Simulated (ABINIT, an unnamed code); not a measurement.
## SrClF (P4/nmm): G0W0 on several meshes in ABINIT

Aim: the GW shift of SrClF (P4/nmm) against the k mesh.

Calculated with ABINIT 10.8.3; LDA and many-body steps on it, plane waves.

## (1) Set-up

Symmetry: P4/nmm, No. 129, tetragonal system. Conventional cell: a = 4.126 Å, b = 4.126 Å, c = 6.958 Å, α = 90.00°, β = 90.00°, γ = 90.00°. Nearest to Sr lie 4 F at 2.49 Å and 6 Cl at 3.07 to 3.89 Å. Nearest to Cl lie 6 Sr at 3.07 to 3.89 Å. Nearest to F lie 4 Sr at 2.49 Å. Farther neighbours and most contacts between anions are not listed.

The cell and positions come from the Crystallography Open Database and are kept as given unless a step says otherwise.

## (2) Empty states on the mesh, 4×4×2 mesh, 320 bands

This step: ABINIT 10.8.3; DFT, LDA, plane waves, norm-conserving pseudopotentials.

The sums over transitions need many empty states on a uniform mesh; this step solves for them.

Contents of run.abi:

```
acell 3*1.0 Angstrom
rprim 
  4.125900000000 0.000000000000 0.000000000000
  0.000000000000 4.125900000000 0.000000000000
  0.000000000000 0.000000000000 6.957900000000
ntypat 3
znucl 38 17 9
natom 6
typat 1 1 2 2 3 3
xred 
  0.500000000000 0.000000000000 0.201500000000
  0.000000000000 0.500000000000 0.798500000000
  0.500000000000 0.000000000000 0.642900000000
  0.000000000000 0.500000000000 0.357100000000
  0.000000000000 0.000000000000 0.000000000000
  0.500000000000 0.500000000000 0.000000000000
pp_dirpath "pseudos"
pseudos "Sr.upf, Cl.upf, F.upf"
ecut 36
ngkpt 4 4 2
nshiftk 1
shiftk 0 0 0
kptopt 1
chksymbreak 0
iscf -2
irdden 1
istwfk *1
nband 320
nbdbuf 28
tolwfr 1e-09
nstep 60
prtvol 0
indata_prefix "in"
outdata_prefix "out"
tmpdata_prefix "tmp"
```

Launch:

```bash
$ OMP_NUM_THREADS=1 mpirun -n 4 abinit run.abi > log
```

Numbers of over 12 decimals in the logs are rounded to 6 here.

The program printed:

```text
.Version 10.8.3 of ABINIT. v10.8.2 released Aug 2026.

 Symmetries : space group P4/n m m (#129); Bravais tP (primitive tetrag.)
[... echo of the input left out ...]
== DATASET  1 ==================================================================
-   mpi_nproc: 4, omp_nthreads: 1 (-1 if OMP is not activated)

--- !DatasetInfo
iteration_state: {dtset: 1, }
dimensions: {natom: 6, nkpt: 12, mband: 320, nsppol: 1, nspinor: 1, nspden: 1, mpw: 8295, }
cutoff_energies: {ecut:  36.0, pawecutdg:  -1.0, }
[...]
3.58183    3.58580    3.59926    3.61761    3.61761    3.61794    3.64021    3.67809
   3.70398    3.70407    3.70667    3.71892    3.72968    3.73715    3.74377    3.75721
 prteigrs : prtvol=0 or 1, do not print more k-points.

== END DATASET(S) ==============================================================
================================================================================

 -outvars: echo values of variables after computation  --------
            nband         320
             nkpt          12
          spgroup         129
 [... the other variables as echoed above ...]

 Calculation completed.
```

Elapsed: 8.9 min, on 4 MPI ranks of Arm Neoverse V1, shared host; peak memory 0.81 GiB; 36 min of CPU time.

This step gave:

```yaml
gap: 5.614 eV
k_of_the_valence_top: 0, 0, 0
k_of_the_conduction_bottom: 0, 0, 0
least_direct_gap: 5.614 eV
k_points_computed: 12
lowest_point_of_the_top_converged_band_above_the_valence_top: 91.2569 eV
```

On this mesh the gap is 5.614 eV.

The density comes from a self-consistent run that is not shown.

## (3) Screening, 4×4×2 mesh, 133 bands, screening to 141.5 eV

The RPA dielectric matrix is built and inverted for each q.

This step: RPA screening on LDA, plane waves, norm-conserving pseudopotentials.

run.abi: that of step 2 with these lines changed.

```diff
@@ -24,10 +24,11 @@
 chksymbreak 0
-iscf -2
-irdden 1
 istwfk *1
-nband 320
-nbdbuf 28
-tolwfr 1e-09
-nstep 60
-prtvol 0
+occopt 1
+irdwfk 1
+optdriver 3
+nband 133
+ecuteps 5.2
+inclvkb 2
+awtr 1
+symchi 1
 indata_prefix "in"
```

The program printed:

```text
.Version 10.8.3 of ABINIT. v10.8.2 released Aug 2026.

 Symmetries : space group P4/n m m (#129); Bravais tP (primitive tetrag.)
[... echo of the input left out ...]
== DATASET  1 ==================================================================
-   mpi_nproc: 4, omp_nthreads: 1 (-1 if OMP is not activated)

--- !DatasetInfo
iteration_state: {dtset: 1, }
dimensions: {natom: 6, nkpt: 12, mband: 133, nsppol: 1, nspinor: 1, nspden: 1, mpw: 8295, }
cutoff_energies: {ecut:  36.0, pawecutdg:  -1.0, }
electrons: {nelect:   4.80000000E+01, charge:   0.00000000E+00, occopt:   1.00000000E+00, tsmear:   1.00000000E-02, }

 SCREENING: Calculation of the susceptibility and dielectric matrices

 Based on a program developped by R.W. Godby, V. Olevano, G. Onida, and L. Reining.
 Incorporated in ABINIT by V. Olevano, G.-M. Rignanese, and M. Torrent.
.Using double precision arithmetic ; gwpc =  8

[... cell and pseudopotentials left out ...]
--------------------------------------------------------------------------------

 ==== K-mesh for the wavefunctions ====
 Number of points in the irreducible wedge :    12
[... list of points left out ...]
 Together with 16 symmetry operations and time-reversal symmetry
 yields    32 points in the full Brillouin Zone.

 ==== Q-mesh for the screening function ====
 Number of points in the irreducible wedge :    12
[... list of points left out ...]
 Together with 16 symmetry operations and time-reversal symmetry
 yields    32 points in the full Brillouin Zone.

 setmesh: FFT mesh size selected  =    30x   30x   50
          total number of points  =        45000

 vcoul_init : cutoff-mode = AUXILIARY_FUNCTION
 q-points for optical limit:   1
     1)      0.000010    0.000020    0.000030

- screening: taking advantage of time-reversal symmetry
- Maximum band index for partially occupied states nbvw = 24
- Remaining bands to be divided among processors   nbcw = 109
- Number of bands treated by each node ~27

 Number of electrons calculated from density =   48.0000; Expected =   48.0000
 average of density, n =  0.060052
 r_s =    1.5841
 omega_plasma =   23.6385 [eV]

 calculating chi0 at frequencies [eV] :
  1    0.000000E+00    0.000000E+00
  2    0.000000E+00    2.363851E+01

--------------------------------------------------------------------------------
  q-point number  1        q = ( 0.000000, 0.000000, 0.000000) [r.l.u.]
--------------------------------------------------------------------------------
[... chi0 elements left out ...]
 For q-point:  0.000010 0.000020 0.000030
  dielectric constant =   2.8507
  dielectric constant without local fields =   3.2595

  Average fulfillment of the sum rule on Im[epsilon] for q-point    1 :     60.80  [%]
[... wings left out ...]
  q-point number  2        q = ( 0.250000, 0.000000, 0.000000) [r.l.u.]
--------------------------------------------------------------------------------
[... chi0 elements left out ...]
  Average fulfillment of the sum rule on Im[epsilon] for q-point    2 :     68.77  [%]

 [... 10 further q-points ...]
```

Run time: 4 min. Hardware: 4 MPI ranks; peak memory 2.5 GiB; 16 min of CPU time.

This step gave:

| Quantity | Value |
| --- | --- |
| ε∞ with local fields, on this mesh, along the program's q direction | 2.851 |
| the same without local fields | 3.260 |
| plasma frequency | 23.64 eV |
| plane waves in the screening matrix | 437 |

Local fields lower ε∞ by 13 %. On a Γ-centred mesh this coarse the value itself is usually too large, while a short band sum pulls it down.

## (4) 4×4×2

The self-energy is evaluated for the states that the input lists, and the levels follow from it, in one-shot runs by the linearised quasiparticle equation.

This step: G0W0 on LDA, plane waves, norm-conserving pseudopotentials.

run.abi: that of step 3 with these lines changed.

```diff
@@ -27,8 +27,15 @@
 irdwfk 1
-optdriver 3
+optdriver 4
 nband 133
+gwcalctyp 0
+ecutsigx 36
+symsigma 1
+nkptgw 1
+kptgw 
+  0.0000000000 0.0000000000 0.0000000000
+bdgw 
+  23 26
 ecuteps 5.2
-inclvkb 2
-awtr 1
-symchi 1
+irdscr 1
+ppmodel 1
 indata_prefix "in"
```

The program printed:

```text
.Version 10.8.3 of ABINIT. v10.8.2 released Aug 2026.

 Symmetries : space group P4/n m m (#129); Bravais tP (primitive tetrag.)
[... echo of the input left out ...]
== DATASET  1 ==================================================================
-   mpi_nproc: 4, omp_nthreads: 1 (-1 if OMP is not activated)

--- !DatasetInfo
iteration_state: {dtset: 1, }
dimensions: {natom: 6, nkpt: 12, mband: 133, nsppol: 1, nspinor: 1, nspden: 1, mpw: 8295, }
cutoff_energies: {ecut:  36.0, pawecutdg:  -1.0, }
electrons: {nelect:   4.80000000E+01, charge:   0.00000000E+00, occopt:   1.00000000E+00, tsmear:   1.00000000E-02, }

 SIGMA: Calculation of the GW corrections

 Based on a program developped by R.W. Godby, V. Olevano, G. Onida, and L. Reining.
 Incorporated in ABINIT by V. Olevano, G.-M. Rignanese, and M. Torrent.
.Using double precision arithmetic ; gwpc =  8

[... cell and pseudopotentials left out ...]
--------------------------------------------------------------------------------

 ==== K-mesh for the wavefunctions ====
 Number of points in the irreducible wedge :    12
[... list of points left out ...]
 Together with 16 symmetry operations and time-reversal symmetry
 yields    32 points in the full Brillouin Zone.

 ==== Q-mesh for screening function ====
 Number of points in the irreducible wedge :    12
[... list of points left out ...]
 Together with 16 symmetry operations and time-reversal symmetry
 yields    32 points in the full Brillouin Zone.

 vcoul_init : cutoff-mode = AUXILIARY_FUNCTION
 q-points for optical limit:   1
     1)      0.000010    0.000020    0.000030
 setmesh: FFT mesh size selected  =    48x   48x   75
          total number of points  =       172800

 Number of electrons calculated from density =   48.0000; Expected =   48.0000
 average of density, n =  0.060052
 r_s =    1.5841
 omega_plasma =   23.6385 [eV]

 === KS Band Gaps ===
  >>>> For spin  1
   Minimum direct gap =   5.6138 [eV], located at k-point      :   0.0000  0.0000  0.0000
   Fundamental gap    =   5.6138 [eV], Top of valence bands at :   0.0000  0.0000  0.0000
                                       Bottom of conduction at :   0.0000  0.0000  0.0000
 SIGMA fundamental parameters:
 PLASMON POLE MODEL  1
 number of plane-waves for SigmaX                 8295
 number of plane-waves for SigmaC and W            437
 number of plane-waves for wavefunctions          8295
 number of bands                                   133
 number of independent spin polarizations            1
 number of spinorial components                      1
 number of k-points in IBZ                          12
 number of q-points in IBZ                          12
 number of symmetry operations                      16
 number of k-points in BZ                           32
 number of q-points in BZ                           32
 number of frequencies for dSigma/dE                 9
 frequency step for dSigma/dE [eV]                0.25
 number of omega for Sigma on real axis              0
 max omega for Sigma on real axis  [eV]           0.00
 zcut for avoiding poles [eV]                     0.10

 EPSILON^-1 parameters (SCR file):
 dimension of the eps^-1 matrix on file            437
 dimension of the eps^-1 matrix used               437
 number of plane-waves for wavefunctions          8295
 number of bands                                   133
 number of q-points in IBZ                          12
 number of frequencies                               2
 number of real frequencies                          1
 number of imag frequencies                          1

 matrix elements of self-energy operator (all in [eV])

 Perturbative Calculation

--- !SelfEnergy_ee
iteration_state: {dtset: 1, }
kpoint     : [   0.000,    0.000,    0.000, ]
spin       : 1
KS_gap     :    5.614
QP_gap     :    8.786
Delta_QP_KS:    3.172
data: !SigmaeeData |
     Band     E0 <VxcDFT>   SigX SigC(E0)      Z dSigC/dE  Sig(E)    E-E0       E
       23   2.589 -14.696 -19.172   2.559   0.819  -0.221 -16.266  -1.570   1.019
       24   2.589 -14.696 -19.172   2.559   0.819  -0.221 -16.266  -1.570   1.019
       25   8.203  -9.633  -4.648  -3.135   0.866  -0.155  -8.032   1.602   9.804
       26   8.355 -10.055  -5.068  -3.342   0.861  -0.161  -8.638   1.417   9.772

== END DATASET(S) ==============================================================
================================================================================

 -outvars: echo values of variables after computation  --------
           etotal      0.0000000000E+00
            nband         133
             nkpt          12
          spgroup         129
 [... the other variables as echoed above ...]

 Calculation completed.
```

Wall time 20 s (4 MPI ranks); peak memory 2.1 GiB.

This step gave:

```yaml
g0w0_gap_on_the_points_computed: 8.753 eV
starting_gap_on_the_mesh: 5.614 eV
k_of_the_valence_top: 0, 0, 0
k_of_the_conduction_bottom: 0, 0, 0
z_at_the_valence_top: 0.819
z_at_the_conduction_bottom: 0.861
least_direct_g0w0_gap_on_the_computed_points: 8.753 eV
```

The gap on the mesh goes from 5.61 eV to 8.75 eV, a correction of +3.14 eV.

## (5) Empty states on the mesh, 2×2×1 mesh, 145 bands

This step: DFT, LDA, plane waves, norm-conserving pseudopotentials.

run.abi: that of step 4 with these lines changed.

```diff
@@ -19,3 +19,3 @@
 ecut 36
-ngkpt 4 4 2
+ngkpt 2 2 1
 nshiftk 1
@@ -24,18 +24,10 @@
 chksymbreak 0
+iscf -2
+irdden 1
 istwfk *1
-occopt 1
-irdwfk 1
-optdriver 4
-nband 133
-gwcalctyp 0
-ecutsigx 36
-symsigma 1
-nkptgw 1
-kptgw 
-  0.0000000000 0.0000000000 0.0000000000
-bdgw 
-  23 26
-ecuteps 5.2
-irdscr 1
-ppmodel 1
+nband 145
+nbdbuf 12
+tolwfr 1e-09
+nstep 60
+prtvol 0
 indata_prefix "in"
```

The program printed:

```text
.Version 10.8.3 of ABINIT. v10.8.2 released Aug 2026.

 Symmetries : space group P4/n m m (#129); Bravais tP (primitive tetrag.)
[... echo of the input left out ...]
== DATASET  1 ==================================================================
-   mpi_nproc: 4, omp_nthreads: 1 (-1 if OMP is not activated)
-    --> not optimal distribution: autoparal keyword recommended in input file <--

--- !DatasetInfo
iteration_state: {dtset: 1, }
dimensions: {natom: 6, nkpt: 3, mband: 145, nsppol: 1, nspinor: 1, nspden: 1, mpw: 8295, }
cutoff_energies: {ecut:  36.0, pawecutdg:  -1.0, }
[...]
1.81962    1.92866    1.92866    1.95033    1.95033    1.95908    1.95952    1.95952
   1.96166    1.96928    1.97125    1.98293    1.98294    1.98799    2.00337    2.00579
   2.00644
 prteigrs : prtvol=0 or 1, do not print more k-points.

== END DATASET(S) ==============================================================
================================================================================

 -outvars: echo values of variables after computation  --------
            nband         145
             nkpt           3
          spgroup         129
 [... the other variables as echoed above ...]

 Calculation completed.
```

Run time: 56 s. Hardware: 4 MPI ranks; peak memory 0.38 GiB.

This step gave:

- gap: 5.614 eV
- k of the valence top: 0, 0, 0
- k of the conduction bottom: 0, 0, 0
- least direct gap: 5.614 eV
- k points computed: 3
- lowest point of the top converged band, above the valence top: 49.72 eV

On this mesh the gap is 5.614 eV.

[end of part 1 of 2]

[Paths, hosts, dates, memory and timing lines, banners, echoed tables and standing remarks are left out of the program output.]

[Logs are printed without paths, hosts, clocks, repeated set-up lines and the standing remarks that a program may print on its own settings, such as how far it seeks lower states.]

[Runs of the session that timed out or met a known fault of the program may be left out.]

[Hosts, paths, dates, database ids (printed as entryN), source tags and the programs' standing remarks are cut or masked in the printed files.]

[G0W0 gaps are taken among the corrected bands and points alone; a level outside them can change the order at an edge.]

[Where the unnamed code stands beside ABINIT at settings called matched, ABINIT's density can come from a denser mesh and the files from another edition; pairs whose starting gaps differed by over 0.03 eV were left out, so agreement reads better than it is.]
